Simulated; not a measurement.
**CdF2 (model structure) sheet: optical absorption**

Aim: how much light one layer of CdF2 (model structure) absorbs, and at which energies. The structure is a model built here, which may or may not match a known phase.

Program: an electronic-structure code. Level of theory: DFT, PBE, plane-wave PAW, default files, scalar-relativistic, independent-particle optical response without local fields. Results are calculated unless marked as measured.

This is a report of a sequence of runs, with most program output left out.

### 1. The starting structure

The cell holds 3 atoms: 1 Cd and 2 F. Cell: a = 3.128 Å, b = 3.128 Å, c = 28.211 Å, α = 90.0°, β = 90.0°, γ = 90.0°. All Cl replaced by F in a single layer of CdCl2. Vacuum lies along c. The height across the vacuum is the one that the program set for its solve, not the one typed.

### 2. Relaxation

Spectra hang on bond lengths, so the cell is first brought to its minimum.

This step: DFT, PBE, plane-wave PAW, default files, scalar-relativistic, relaxation.

File input.yaml:

```yaml
crystal:
  lattice:
    - [3.12810118, 0.0, 0.0]
    - [0.0, 3.12810118, 0.0]
    - [0.0, 0.0, 18.87485745]
  atoms:
    - { symbol: Cd, position: [0.0, 0.0, 0.5] }
    - { symbol: F, position: [0.5, 0.0, 0.44157016] }
    - { symbol: F, position: [0.0, 0.5, 0.55842984] }
  periodic: [true, true, false]
kpoints:
  mp_grid: { grid: [9, 9, 1] }
scf:
  occupations: { method: fermi_dirac, width: 0.05 }
hamiltonian:
  xc: pbe
  pseudopotentials: { kind: paw }
output:
  forces: true
  stress: true
relax:
  f_tol: 0.02
  max_steps: 50
  cell: {}
```

Run with:

```bash
> dft run input.yaml --threads 4 --pin off --max-ram 8192MiB --backend cpu --events-out ev --progress --plain --runs-dir out
```

Elapsed: 14 s, on 4 threads of AMD EPYC 9R45, shared host; peak memory 0.69 GiB; 48 s of CPU time.

With the open boundary the program solves in a cell lengthened to 28.2 Å along the normal; volumes below are of that cell.

Step by step:

```tsv
step	energy less that of the first step (eV)	largest force component (eV/Å)	volume (Å³)
1	0.0000	4.5251	276.05
2	-1.4025	1.2588	303.74
3	-1.6328	0.3305	326.26
4	-1.6521	0.0769	342.02
5	-1.6552	0.0498	339.05
6	-1.6558	0.0003	338.60
7*	-1.8127	0.0072	338.60
8	-1.8885	0.0032	359.57
9	-1.9146	0.0603	390.91
10	-1.9148	0.0193	391.34
11	-1.9147	0.0002	391.48
12*	-1.9859	0.0001	391.48
13	-1.9941	0.0240	413.55
14	-1.9921	0.0003	417.22
15*	-2.0089	0.0003	417.22
16	-2.0079	0.0014	420.74
17*	-2.0093	0.0014	420.74
```

Relaxation steps marked * repeat the geometry before them on a plane-wave basis chosen anew for their cell, so energy and pressure can jump there.

Forces are held to the 8 operations that the run works with; a distortion that breaks them can't arise in this run.

```tsv
cell as run	before	after	change
a (Å)	3.128	3.862	+23.5 %
b (Å)	3.128	3.862	+23.5 %
```

The atoms that moved most (Å, along periodic axes as changes of fractional coordinates times the final cell, across vacuum about the mean position):

```tsv
atom	dx	dy	dz	length
F3	0.000	0.000	-0.166	0.166
F2	0.000	0.000	0.166	0.166
```

The relaxed structure:

```xyz
3
Lattice="3.8619 0.0000 0.0000 0.0000 3.8619 0.0000 0.0000 0.0000 28.2114" Properties=species:S:1:pos:R:3
Cd    0.0000    0.0000    9.4374
F     1.9309    0.0000    8.5010
F     0.0000    1.9309   10.3739
```

The relaxation ends with a largest force component of 0.0014 eV/Å.

### 3. Ground state and bands

First the ground state: is it a metal or has it a gap?

This step: DFT, PBE, plane-wave PAW, default files, scalar-relativistic, ground state.

The cell differs from the one that the last finished run ended in (c 28.211 → 16.870 Å).

File input.yaml:

```yaml
crystal:
  lattice:
    - [3.8618591873, 0.0, 0.0]
    - [0.0, 3.8618591873, 0.0]
    - [0.0, 0.0, 16.87]
  atoms:
    - { symbol: Cd, position: [0.0, 0.0, 0.5] }
    - { symbol: F, position: [0.5, 0.0, 0.4444906017] }
    - { symbol: F, position: [0.0, 0.5, 0.5555093983] }
kpoints:
  mp_grid: { grid: [7, 7, 1] }
  band_path:
    path: [[0.5, 0.5, 0.0], [0.0, 0.0, 0.0], [0.0, 0.5, 0.0], [0.5, 0.5, 0.0]]
    npoints: 20
scf:
  occupations: { method: fermi_dirac, width: 0.05 }
  n_extra_bands: 7
hamiltonian:
  xc: pbe
  pseudopotentials: { kind: paw }
output:
  forces: true
  stress: true
  populations: true
  write_bands: true
  write_density: true
  write_potential: true
  elf: true
  volumetric_format: npy
```

It took 1.8 s on 4 threads; peak memory 0.6 GiB; 6.1 s of CPU time.

This step gave:

* free energy: -9871.5070 eV
* Fermi energy: -4.149 eV
* gap by band count: 3.823 eV
* electrons: 34
* symmetry operations: 8
* gap on the k-mesh: 3.823 eV
* gap on the path: 3.819 eV
* least direct gap on the path: 3.952 eV

There is a gap, 3.82 eV on the path, so no carriers' term is needed.

Electronic bands along the path, in eV, zero at the Fermi level; v1 is the highest filled band, c1 the lowest empty one:

```tsv
point	v4	v3	v2	v1	c1	c2	c3	c4
M	-3.04	-2.62	-2.54	-2.54	5.94	7.36	7.36	8.58
halfway	-3.04	-2.46	-2.46	-2.04	3.48	6.33	7.52	8.35
Γ	-3.08	-2.23	-2.23	-2.11	1.84	5.04	6.35	7.16
halfway	-3.02	-2.48	-2.27	-2.01	2.70	5.68	6.94	7.77
X	-2.81	-2.59	-2.34	-2.03	3.96	6.49	6.82	8.33
halfway	-3.18	-2.57	-2.44	-2.18	4.70	6.86	7.46	8.98
M	-3.04	-2.62	-2.54	-2.54	5.94	7.36	7.36	8.58
```

ELF in the ca plane at fractional y = 0.000, with atoms of Cd and F within 0.2 Å of it. It is the smooth field of the valence electrons, not physical close to the nuclei.

Ten even steps from '0' (0.00) to '9' (0.85), each cell a mean:
```
00000000000000000002578631000000000000000000
00000000000000000001245421000000000000000000
00000000000000001355311110000000000000000000
00000000000000003699962000000000000000000000
00000000000000014896785100000000000000000000
00000000000000013798884100000000000000000000
00000000000000002578731100000000000000000000
00000000000000000122123321000000000000000000
00000000000000000001366531000000000000000000
00000000000000000002589741000000000000000000
```
Atoms in or near the plane, at fractional coordinates: Cd at (0.50, 0.00), F at (0.44, 0.50).

Electrostatic potential energy in the ca plane at fractional y = 0.000, with atoms of Cd and F within 0.2 Å of it. With pseudopotentials it is smooth inside the atoms' cores, unlike the true potential.

Values in eV, 6 rows by 16 columns, each cell a mean:
```
  2   2   2   2   2   2   0 -20 -24  -2   2   2   2   2   2   2
  2   2   2   2   2   2   1 -10  -8   0   2   2   2   2   2   2
  2   2   2   2   2   3  -9 -22   0   1   2   2   2   2   2   2
  2   2   2   2   2   3  -6 -19  -1   1   2   2   2   2   2   2
  2   2   2   2   2   2   1 -11 -14  -1   2   2   2   2   2   2
  2   2   2   2   2   2  -1 -22 -26  -3   2   2   2   2   2   2
```
Atoms in or near the plane, at fractional coordinates: Cd at (0.50, 0.00), F at (0.44, 0.50).

### 4. Spectrum

The spectrum is a sum over vertical transitions between filled and empty bands at the fixed density, so many empty bands are needed.

This step: DFT, PBE, plane-wave PAW, default files, scalar-relativistic, independent-particle optical response without local fields.

input.yaml, the sections that differ from step 3:

```yaml
kpoints:
  mp_grid: { grid: [7, 7, 1] }
scf:
  occupations: { method: fixed }
output:
  optics:
    e_range: [0, 15]
    de: 0.05
    sigma: 0.1
    nscf_kmesh: { grid: [12, 12, 1] }
    bands: { spectra_wanted_up_to: 15 }
# crystal, hamiltonian: as in step 3
```

Run time: 9.6 s. Hardware: 4 threads; peak memory 1 GiB; 36 s of CPU time.

Read-outs, printed or worked out from the files:

* static polarisability along x: 0.4666 Å
* onset (0.5 % absorbance, or the direct gap if higher): 4.013 eV
* strongest absorbance peak: 13.89 eV
* peak absorbance: 4.369 %
* least direct gap on the mesh: 3.952 eV
* bands summed: 49
* spectra valid up to: 19.79 eV
* program's estimate of the k-sum error in Im epsilon: 0.16 %
* electrons in the f-sum: 6.606

The absorbance of the free sheet, E ∥ x or y has structure finer than the step of the table below, so its rows give means over 0.5 eV, whole bins alone (the curve runs from 0 to 15 eV). Peaks (eV: height): 6.75: 1.96, 9.90: 3.51, 13.90: 4.37.

The absorbance of the free sheet, E ∥ x or y by photon energy; means over each step:

```tsv
photon energy (eV)	absorbance of the free sheet, E ∥ x or y (%)
3.5	2.9e-5
4.0	0.606
4.5	1.29
5.0	1.20
5.5	1.31
6.0	1.34
6.5	1.57
7.0	1.52
7.5	1.26
8.0	0.931
8.5	1.62
9.0	1.83
9.5	2.72
10.0	3.16
10.5	2.88
11.0	2.97
11.5	2.36
12.0	2.24
12.5	2.66
13.0	3.01
13.5	3.17
14.0	3.85
14.5	2.69
```

The Im polarisability per area, E ∥ x or y has structure finer than the step of the table below, so its rows give means over 0.5 eV, whole bins alone (the curve runs from 0 to 15 eV). Peaks (eV: height): 4.20: 0.549, 6.75: 0.466, 9.90: 0.577, 12.70: 0.398, 13.90: 0.516.

The Im polarisability per area, E ∥ x or y by photon energy; means over each step:

```tsv
photon energy (eV)	Im polarisability per area, E ∥ x or y (Å)
3.5	1.2e-5
4.0	0.233
4.5	0.459
5.0	0.381
5.5	0.379
6.0	0.357
6.5	0.385
7.0	0.347
7.5	0.269
8.0	0.184
8.5	0.304
9.0	0.325
9.5	0.461
10.0	0.514
10.5	0.444
11.0	0.437
11.5	0.331
12.0	0.299
12.5	0.343
13.0	0.376
13.5	0.381
14.0	0.450
14.5	0.299
```

Table of Re polarisability per area, E ∥ x or y by photon energy:

```tsv
photon energy (eV)	Re polarisability per area, E ∥ x or y (Å)
0.0	0.467
0.5	0.469
1.0	0.474
1.5	0.485
2.0	0.502
2.5	0.528
3.0	0.570
3.5	0.653
4.0	1.02
4.5	0.533
5.0	0.511
5.5	0.410
6.0	0.388
6.5	0.389
7.0	0.233
7.5	0.233
8.0	0.335
8.5	0.394
9.0	0.392
9.5	0.402
10.0	0.189
10.5	0.197
11.0	0.0852
11.5	0.0975
12.0	0.158
12.5	0.199
13.0	0.117
13.5	0.187
14.0	-0.0330
14.5	-0.0245
15.0	0.0133
```

### 5. Static response with local fields

A static field by perturbation theory: the induced potential is included, and the Born charges come with it.

This step: DFT, PBE, plane-wave PAW, default files, scalar-relativistic, static field response by perturbation theory with local fields.

input.yaml, the sections that differ from step 4:

```yaml
crystal:
  lattice:
    - [3.8618591873, 0.0, 0.0]
    - [0.0, 3.8618591873, 0.0]
    - [0.0, 0.0, 16.87]
  atoms:
    - { symbol: Cd, position: [0.0, 0.0, 0.5] }
    - { symbol: F, position: [0.5, 0.0, 0.4444906017] }
    - { symbol: F, position: [0.0, 0.5, 0.5555093983] }
  periodic: [true, true, false]
dielectric: {}
# kpoints, scf, hamiltonian: as in step 4
# output: removed
```

Run time: 12 s. Hardware: 4 threads; peak memory 1.2 GiB.

Read-outs, printed or worked out from the files:

```
static polarisability along x : 0.4378 Å
```

Polarisability per area with local fields (Å):

```
0.4378 0.0000 0.0000
0.0000 0.4378 0.0000
0.0000 0.0000 0.1611
```

Diagonal elements. Born, by row:

```tsv
atom	Z*xx (e)	Z*yy (e)	Z*zz (e)
Cd1	2.419	2.419	0.824
F2	-1.731	-0.688	-0.412
F3	-0.688	-1.731	-0.412
```

The principal values of the polarisability per area with local fields are 0.1611, 0.4378 and 0.4378 Å.

### 6. Summary of results

| Property | Result |
| --- | --- |
| gap on the path | 3.82 eV |
| least direct gap on the path | 3.95 eV |
| static polarisability along x | 0.467 Å |
| onset (0.5 % absorbance, or the direct gap if higher) | 4.01 eV |
| strongest absorbance peak | 13.9 eV |
| peak absorbance | 4.37 % |
| static polarisability along x (static response with local fields) | 0.438 Å |

At this level (PBE, independent particles) the CdF2 sheet has a static in-plane polarisability of 0.47 Å (0.44 Å with local fields) and absorbs 0.0 % of green light at normal incidence. The gap is indirect (3.82 eV), so absorption without phonons can begin only at the direct gap of 3.95 eV. In the base run the highest peak of the absorbance is 4.4 % of normally incident light, at 13.89 eV (E ∥ x, up to 15 eV). With local fields and the functional's kernel the static response is 0.438 against 0.467 for independent particles (-6 %). In the base spectrum excitons and phonon-assisted transitions are missing, and so are local fields; PBE gaps are as a rule too small, which pulls the onset down and the polarisability up. In the base run ε includes the program's bounded estimate of what the bands above those summed add. In the base run the cell is 16.9 Å high, and the in-plane polarisability is (ε − 1) times that height over 4π; a run in another cell uses its own height.

[Logs are printed without paths, hosts, clocks, repeated set-up lines and the standing remarks that a program may print on its own settings, such as how far it seeks lower states.]

[Hosts, paths, dates, database ids (printed as entryN), source tags and the programs' standing remarks are cut or masked in the printed files.]
